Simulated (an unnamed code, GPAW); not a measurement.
## Accuracy in the optics of TePtSe (model structure)

How far do the settings move the optical read-outs of TePtSe (model structure)? The structure is a model built here, which may or may not match a known phase. The cell is first relaxed with the unnamed code.

Calculated with GPAW 26.7.0; DFT, RPBE, plane-wave PAW (GPAW data sets), scalar-relativistic, RPA, optical limit.

Report form: the programs' logs are mostly left out.

## 1. The starting structure

The cell holds 3 atoms: 1 Pt, 1 Te and 1 Se. Cell: a = 3.825 Å, b = 3.825 Å, c = 28.981 Å, α = 90.0°, β = 90.0°, γ = 120.0°. All Ni replaced by Pt in a single layer of NiTeSe. Vacuum lies along c. The height across the vacuum is the one that the program set for its solve, not the one typed.

## 2. Relaxation

The structure was built or cut out here, so it is relaxed before any spectrum is computed.

This step: DFT, RPBE, plane-wave PAW, default files, scalar-relativistic, relaxation (unnamed code).

File input.yaml:

```yaml
crystal:
  lattice:
    - [3.8245744113, -2.9e-09, 0.0]
    - [-1.9122872032, 3.3121786003, 0.0]
    - [0.0, 0.0, 18.51915103]
  atoms:
    - { symbol: Pt, position: [0.3333333333, 0.6666666667, 0.50552657] }
    - { symbol: Te, position: [0.6666666667, 0.3333333333, 0.43006232] }
    - { symbol: Se, position: [0.0, 0.0, 0.56993768] }
  periodic: [true, true, false]
kpoints:
  mp_grid: { grid: [7, 7, 1] }
scf:
  occupations: { method: fermi_dirac, width: 0.05 }
hamiltonian:
  xc: rpbe
output:
  forces: true
  stress: true
relax:
  f_tol: 0.02
  max_steps: 50
  cell: {}
```

Launch:

```sh
$ dft run input.yaml --threads 1 --pin off --max-ram 4096MiB --backend cpu --events-out ev --progress --plain --runs-dir out
```

Elapsed: 42 s, on 1 thread of Arm Neoverse V2, shared host; peak memory 0.52 GiB.

With the open boundary the program solves in a cell lengthened to 29.0 Å along the normal; volumes below are of that cell.

The steps of the relaxation:

```csv
step,energy less that of the first step (eV),largest force component (eV/Å),volume (Å³)
1,0.0000,1.5399,367.12
2,-0.0634,1.1198,377.06
3,-0.1851,0.2258,385.49
4,-0.1882,0.0467,386.86
5,-0.1883,0.0131,386.90
6*,-0.1890,0.0130,386.90
```

Relaxation steps marked * repeat the geometry before them on a plane-wave basis chosen anew for their cell, so energy and pressure can jump there.

Forces are held to the 6 operations that the run works with; a distortion that breaks them can't arise in this run.

```csv
cell as run,before,after,change
a (Å),3.825,3.926,+2.7 %
b (Å),3.825,3.926,+2.7 %
```

The atoms that moved most (Å, along periodic axes as changes of fractional coordinates times the final cell, across vacuum about the mean position):

```csv
atom,dx,dy,dz,length
Se3,0.000,0.000,0.068,0.068
Te2,0.000,0.000,-0.037,0.037
Pt1,0.000,0.000,-0.030,0.030
```

The relaxed structure:

```cif
data_structure
_symmetry_space_group_name_H-M 'P 1'
_symmetry_Int_Tables_number 1
_cell_length_a 3.9262
_cell_length_b 3.9262
_cell_length_c 28.9807
_cell_angle_alpha 90.000
_cell_angle_beta 90.000
_cell_angle_gamma 120.000
_cell_volume 386.90
loop_
_atom_site_label
_atom_site_type_symbol
_atom_site_fract_x
_atom_site_fract_y
_atom_site_fract_z
_atom_site_occupancy
Pt1 Pt 0.33333 0.66667 0.32199 1
Te2 Te 0.66667 0.33333 0.27353 1
Se3 Se 0.00000 0.00000 0.36654 1
```

The relaxation ends with a largest force component of 0.013 eV/Å.

## 3. Ground state

First the ground state: is it a metal or has it a gap?

This step: DFT, RPBE, plane-wave PAW (GPAW data sets), scalar-relativistic, ground state (GPAW 26.7.0).

The cell differs from the one that the last finished run ended in (c 28.981 → 18.519 Å).

File gs.py:

```python
from ase import Atoms
from ase.dft.bandgap import bandgap
from gpaw import GPAW, PW, FermiDirac

atoms = Atoms(['Pt', 'Te', 'Se'],
              cell=[[3.926247934294, -0.000000002922, 0.000000000000],
                    [-1.963123964616, 3.400230454116, 0.000000000000],
                    [0.000000000000, 0.000000000000, 18.519151030000]],
              scaled_positions=[[0.333333333333, 0.666666666667, 0.503063493600],
                                [0.666666666667, 0.333333333333, 0.427220311800],
                                [0.000000000000, 0.000000000000, 0.572779688200]],
              pbc=[True, True, False])
atoms.calc = GPAW(mode=PW(500), xc='RPBE', kpts={'size': (7, 7, 1), 'gamma': True},
                  occupations=FermiDirac(0.05), maxiter=150, txt='gs.txt')
print('energy (eV)', atoms.get_potential_energy())
print('Fermi level (eV)', atoms.calc.get_fermi_level())
print('valence electrons', atoms.calc.get_number_of_electrons())
print('gap (eV)', bandgap(atoms.calc, output=None)[0])
print('direct gap (eV)', bandgap(atoms.calc, direct=True, output=None)[0])
atoms.calc.write('gs.gpw')
```

Launch:

```sh
$ OMP_NUM_THREADS=1 python gs.py
```

This step gave:

| Item | Value |
| --- | --- |
| energy | -12.98 eV |
| Fermi energy | -1.151 eV |
| gap on the k-mesh | 1.099 eV |
| direct gap on the mesh | 1.410 eV |
| electrons | 28 |

There is a gap, 1.10 eV on this mesh (points off the mesh can give less), so no carriers' term is needed.

## 4. Bands for the response

The response needs many more empty bands than the density does.

This step: DFT, RPBE, plane-wave PAW (GPAW data sets), scalar-relativistic, bands at fixed density (GPAW 26.7.0).

File nscf.py:

```python
from ase.dft.bandgap import bandgap
from gpaw import GPAW, FermiDirac

calc = GPAW('gs.gpw').fixed_density(kpts={'size': (24, 24, 1), 'gamma': True}, nbands=60, convergence={'bands': 54},
                                    occupations=FermiDirac(0.001), txt='nscf.txt')
print('gap (eV)', bandgap(calc, output=None)[0])
print('direct gap (eV)', bandgap(calc, direct=True, output=None)[0])
print('top band over the Fermi level (eV)', min(calc.get_eigenvalues(kpt=k)[53] for k in range(len(calc.get_ibz_k_points()))) - calc.get_fermi_level())
calc.write('full.gpw', mode='all')
```

Launch:

```sh
$ OMP_NUM_THREADS=1 python nscf.py
```

Read-outs, printed or worked out from the files:

```
gap on the k-mesh      : 1.060 eV
direct gap on the mesh : 1.163 eV
```

## 5. Dielectric function, RPA

Transitions between filled and empty bands, summed over the zone, give the optical response, so mesh, band count and broadening shape it.

The induced potential is part of this response.

This step: DFT, RPBE, plane-wave PAW (GPAW data sets), scalar-relativistic, RPA, optical limit (GPAW 26.7.0).

File df.py:

```python
from gpaw.response.df import DielectricFunction

df = DielectricFunction('full.gpw', frequencies={'type': 'nonlinear', 'domega0': 0.03, 'omega2': 8},
                        ecut=50,
                        eta=0.05,
                        nbands=54,
                        truncation='2D',
                        txt='df.txt')
for direction in ['x', 'z']:
    df.get_polarizability(xc='RPA', direction=direction, filename=f'df_{direction}.csv')
```

Launch:

```sh
$ OMP_NUM_THREADS=1 python df.py
```

Read-outs, printed or worked out from the files:

| Property | Result |
| --- | --- |
| static polarisability along x | 8.608 Å |

The absorbance of the free sheet, E ∥ x has structure finer than the step of the table below, so its rows give means over 0.5 eV, whole bins alone (the curve runs from 0 to 17.3 eV). Peaks (eV: height): 1.70: 12.7, 2.62: 12.5, 3.43: 11.3, 5.71: 19.2, 6.44: 14.6, 10.95: 9.39.

Sum at mesh points, not converged in k; values under the direct gap are tails of Lorentzian lines. Table of absorbance of the free sheet, E ∥ x by photon energy; means over each step:

photon energy (eV), absorbance of the free sheet, E ∥ x (%) and a bar:
```
      0.5        0.1 
      1.0        2.0 ####
      1.5       10.4 #####################
      2.0        9.7 ###################
      2.5       10.1 ####################
      3.0        9.6 ###################
      3.5        8.7 ##################
      4.0        6.2 ############
      4.5        6.0 ############
      5.0        7.1 ##############
      5.5       14.9 ##############################
      6.0       14.8 ##############################
      6.5       11.7 ########################
      7.0        5.7 ###########
      7.5        5.1 ##########
      8.0        4.1 ########
      8.5        4.5 #########
      9.0        5.8 ############
      9.5        5.8 ############
     10.0        6.3 #############
     10.5        7.2 ##############
     11.0        8.1 ################
     11.5        7.2 ##############
     12.0        6.0 ############
     12.5        6.2 ############
     13.0        5.3 ##########
     13.5        5.0 ##########
     14.0        5.2 ##########
     14.5        4.4 #########
     15.0        4.8 #########
     15.5        4.8 ##########
     16.0        4.2 ########
     16.5        3.5 #######
     17.0        3.4 #######
```

## 6. Fewer bands

Transitions reach only as high as the empty bands summed, and the bands left out also lower the static response.

Edit df.py of step 5 so:

```diff
@@ -5,6 +5,6 @@
                         eta=0.05,
-                        nbands=54,
+                        nbands=27,
                         truncation='2D',
                         txt='df.txt')
-for direction in ['x', 'z']:
+for direction in ['x']:
     df.get_polarizability(xc='RPA', direction=direction, filename=f'df_{direction}.csv')
```

Launch:

```sh
$ OMP_NUM_THREADS=1 python df.py
```

Read-outs, printed or worked out from the files:

| Property | Result |
| --- | --- |
| static polarisability along x | 8.464 Å |

The runs together. The absorbance of the free sheet by photon energy; read off at these points:

```csv
photon energy (eV),base run (%),fewer bands (%)
0.00,0,0
0.50,0.0495,0.0490
1.00,0.725,0.718
1.50,11.4,11.3
1.70,12.7,12.5
2.00,9.73,9.67
2.50,11.4,11.3
2.62,12.5,12.4
3.00,9.08,9.19
3.43,11.2,11.4
3.50,10.0,10.2
4.00,6.44,6.53
4.50,5.69,5.73
5.00,7.16,7.18
5.50,15.2,-
5.71,19.1,-
6.00,15.4,-
6.50,13.7,-
7.00,5.58,-
7.50,5.33,-
8.00,4.01,-
8.50,4.69,-
9.00,6.07,-
9.50,5.63,-
10.00,6.23,-
10.50,7.50,-
11.00,8.90,-
11.50,7.24,-
12.00,5.96,-
12.50,6.14,-
13.00,5.02,-
13.50,4.93,-
14.00,5.23,-
14.50,4.45,-
15.00,4.72,-
15.50,4.82,-
16.00,4.26,-
16.50,3.35,-
17.00,3.48,-
```

The static polarisability goes from 8.61 to 8.46 Å.

## 7. Scissors of 1 eV

The gap is opened by hand; the transitions move up and the static response falls.

Edit df.py of step 6 so:

```diff
@@ -5,4 +5,5 @@
                         eta=0.05,
-                        nbands=27,
+                        nbands=54,
                         truncation='2D',
+                        eshift=1,
                         txt='df.txt')
```

Launch:

```sh
$ OMP_NUM_THREADS=1 python df.py
```

This step gave:

```
static polarisability along x : 6.031 Å
```

The sum runs over mesh points 0.08 Å⁻¹ apart with no interpolation, so peaks are partly noise of the mesh and static values carry its error.

The absorbance of the free sheet has structure finer than the step of the table below, so its rows give means over 0.5 eV, whole bins alone (the curve runs from 0 to 17.3 eV). Peaks (eV: height): base run 1.70: 12.7, 2.62: 12.5, 3.43: 11.3, 5.71: 19.2, 6.44: 14.6, 10.95: 9.39; scissors of 1 eV 2.70: 18.7, 3.64: 16.7, 4.20: 13.7, 4.42: 14.2, 6.71: 21.8, 7.44: 16.6, 11.94: 10.1.

The runs together. Table of absorbance of the free sheet by photon energy; means over each step:

```csv
photon energy (eV),base run (%),scissors of 1 eV (%)
0.5,0.0612,0.0113
1.0,1.95,0.0546
1.5,10.4,0.214
2.0,9.66,3.58
2.5,10.1,16.2
3.0,9.55,14.0
3.5,8.73,13.8
4.0,6.22,12.6
4.5,6.01,11.2
5.0,7.14,7.77
5.5,14.9,7.34
6.0,14.8,8.54
6.5,11.7,17.2
7.0,5.69,17.0
7.5,5.14,13.4
8.0,4.11,6.52
8.5,4.51,5.83
9.0,5.81,4.65
9.5,5.82,5.06
10.0,6.30,6.46
10.5,7.24,6.44
11.0,8.11,6.93
11.5,7.22,7.93
12.0,6.05,8.83
12.5,6.20,7.84
13.0,5.26,6.55
13.5,4.96,6.70
14.0,5.15,5.68
14.5,4.38,5.35
15.0,4.77,5.56
15.5,4.80,4.72
16.0,4.18,5.13
16.5,3.47,5.15
17.0,3.41,4.48
```

The static polarisability goes from 8.61 to 6.03 Å.

## 8. One more variant

In this try the input is made faulty on purpose, to show what that does.

File df.py:

```python
from gpaw.response.df import DielectricFunction

df = DielectricFunction('full.gpw', frequencies={'type': 'nonlinear', 'domega0': 0.03, 'omega2': 8},
                        ecut=50,
                        eta=0.05,
                        nbands=54,
                        txt='df.txt')
for direction in ['z']:
    df.get_dielectric_function(xc='RPA', direction=direction, filename=f'df_{direction}.csv')
```

Launch:

```sh
$ OMP_NUM_THREADS=1 python df.py
```

The run finished. A setting was moved off its sound value on purpose, so it serves as a test and not as the result.

The fault put into the input: no Coulomb truncation for a sheet.

The base run's input doesn't have this fault.

## 9. Broadening, 0.3 eV

Only the lines' width or shape changes, not the transitions.

File df.py:

```python
from gpaw.response.df import DielectricFunction

df = DielectricFunction('full.gpw', frequencies={'type': 'nonlinear', 'domega0': 0.03, 'omega2': 8},
                        ecut=50,
                        eta=0.3,
                        nbands=54,
                        truncation='2D',
                        txt='df.txt')
for direction in ['x']:
    df.get_polarizability(xc='RPA', direction=direction, filename=f'df_{direction}.csv')
```

Launch:

```sh
$ OMP_NUM_THREADS=1 python df.py
```

This step gave:

| Property | Result |
| --- | --- |
| static polarisability along x | 8.402 Å |
| strongest absorbance peak | 5.780 eV |
| peak absorbance | 13.69 % |

The absorbance of the free sheet has structure finer than the step of the table below, so its rows give means over 0.5 eV, whole bins alone (the curve runs from 0 to 17.3 eV). Peaks (eV: height): base run 1.70: 12.7, 2.62: 12.5, 3.43: 11.3, 5.71: 19.2, 6.44: 14.6, 10.95: 9.39; broadening, 0.3 eV 2.70: 9.51, 5.77: 13.7, 10.95: 7.56.

The runs together. Table of absorbance of the free sheet by photon energy; means over each step:

```csv
photon energy (eV),base run (%),"broadening, 0.3 eV (%)"
0.5,0.0612,0.315
1.0,1.95,2.40
1.5,10.4,7.23
2.0,9.66,8.69
2.5,10.1,9.12
3.0,9.55,9.15
3.5,8.73,8.39
4.0,6.22,7.02
4.5,6.01,6.84
5.0,7.14,8.46
5.5,14.9,12.4
6.0,14.8,13.1
6.5,11.7,10.7
7.0,5.69,7.31
7.5,5.14,5.83
8.0,4.11,5.07
8.5,4.51,5.17
9.0,5.81,5.79
9.5,5.82,5.99
10.0,6.30,6.41
10.5,7.24,7.10
11.0,8.11,7.47
11.5,7.22,6.96
12.0,6.05,6.31
12.5,6.20,6.05
13.0,5.26,5.48
13.5,4.96,5.18
14.0,5.15,5.05
14.5,4.38,4.71
15.0,4.77,4.73
15.5,4.80,4.65
16.0,4.18,4.22
16.5,3.47,3.76
17.0,3.41,3.51
```

The static polarisability goes from 8.61 to 8.40 Å.

## 10. Local-field cutoff, 100 eV

Local fields come from the short-wavelength part of the response; the cutoff sets how many plane waves describe it.

File df.py:

```python
from gpaw.response.df import DielectricFunction

df = DielectricFunction('full.gpw', frequencies={'type': 'nonlinear', 'domega0': 0.03, 'omega2': 8},
                        ecut=100,
                        eta=0.05,
                        nbands=54,
                        truncation='2D',
                        txt='df.txt')
for direction in ['z']:
    df.get_polarizability(xc='RPA', direction=direction, filename=f'df_{direction}.csv')
```

Launch:

```sh
$ OMP_NUM_THREADS=1 python df.py
```

The Im polarisability per area has structure finer than the step of the table below, so its rows give means over 0.5 eV, whole bins alone (the curve runs from 0 to 17.3 eV). Peaks (eV: height): base run 11.87: 0.355, 12.92: 0.294, 16.75: 0.497; local-field cutoff, 100 eV 11.87: 0.354, 12.92: 0.291, 16.75: 0.499.

The runs together. The Im polarisability per area by photon energy; means over each step:

```csv
photon energy (eV),base run (Å),"local-field cutoff, 100 eV (Å)"
0.5,3.4e-4,3.3e-4
1.0,0.00137,0.00129
1.5,0.00816,0.00776
2.0,0.0329,0.0316
2.5,0.0420,0.0418
3.0,0.0253,0.0254
3.5,0.0508,0.0508
4.0,0.0457,0.0455
4.5,0.0600,0.0595
5.0,0.0818,0.0818
5.5,0.105,0.105
6.0,0.111,0.112
6.5,0.117,0.116
7.0,0.116,0.115
7.5,0.132,0.130
8.0,0.144,0.142
8.5,0.133,0.131
9.0,0.146,0.145
9.5,0.175,0.176
10.0,0.185,0.186
10.5,0.183,0.184
11.0,0.180,0.181
11.5,0.252,0.251
12.0,0.290,0.289
12.5,0.258,0.257
13.0,0.273,0.271
13.5,0.238,0.236
14.0,0.228,0.227
14.5,0.260,0.263
15.0,0.278,0.279
15.5,0.339,0.340
16.0,0.432,0.432
16.5,0.466,0.466
17.0,0.448,0.450
```

## 11. Result

Missteps, static runs and runs along another axis are left out of this table.

The series side by side:

```csv
no.,run,static polarisability along x (Å)
1,"dielectric function, RPA",8.608
2,fewer bands,8.464
3,scissors of 1 eV,6.031
4,"broadening, 0.3 eV",8.402
```

## 12. Summary of results

```
static polarisability along x : 8.61 Å
```

**Reading.** The static polarisability, missteps apart, moves most in “scissors of 1 eV” (-30 %), “broadening, 0.3 eV” (-2 %) and “fewer bands” (-2 %). On the mesh the gap is 1.06 eV and the least direct gap 1.16 eV, so on this mesh the band edges lie at different points. Across the runs of step 11 the static polarisability along x runs from 6.03 Å (scissors of 1 eV) to 8.61 Å (dielectric function, RPA). Excitons and phonon-assisted transitions are missing; RPBE gaps are as a rule too small, which pulls the onset down and the polarisability up. Spin-orbit coupling is left out although heavy atoms are present. The curves end at 17 eV, about where the summed bands run out. GPAW gives the polarisability directly, with the Coulomb interaction cut off across the sheet. In this version of GPAW the matrix elements of the optical limit are incomplete, which can lower ε − 1 by up to a tenth where first-row anions or d states rule, and shift it by more in d metals. In the base run the sum runs over mesh points 0.08 Å⁻¹ apart with no interpolation, so peaks are partly noise of the mesh; over so small a direct gap single mesh points weigh heavily, so ε∞, n and their changes from run to run can be far off.

[Machine, clock and banner lines and Python warnings are left out of the logs.]

[Logs are printed without paths, hosts, clocks, repeated set-up lines and the standing remarks that a program may print on its own settings, such as how far it seeks lower states.]

[Hosts, paths, dates, database ids (printed as entryN), source tags and the programs' standing remarks are cut or masked in the printed files.]
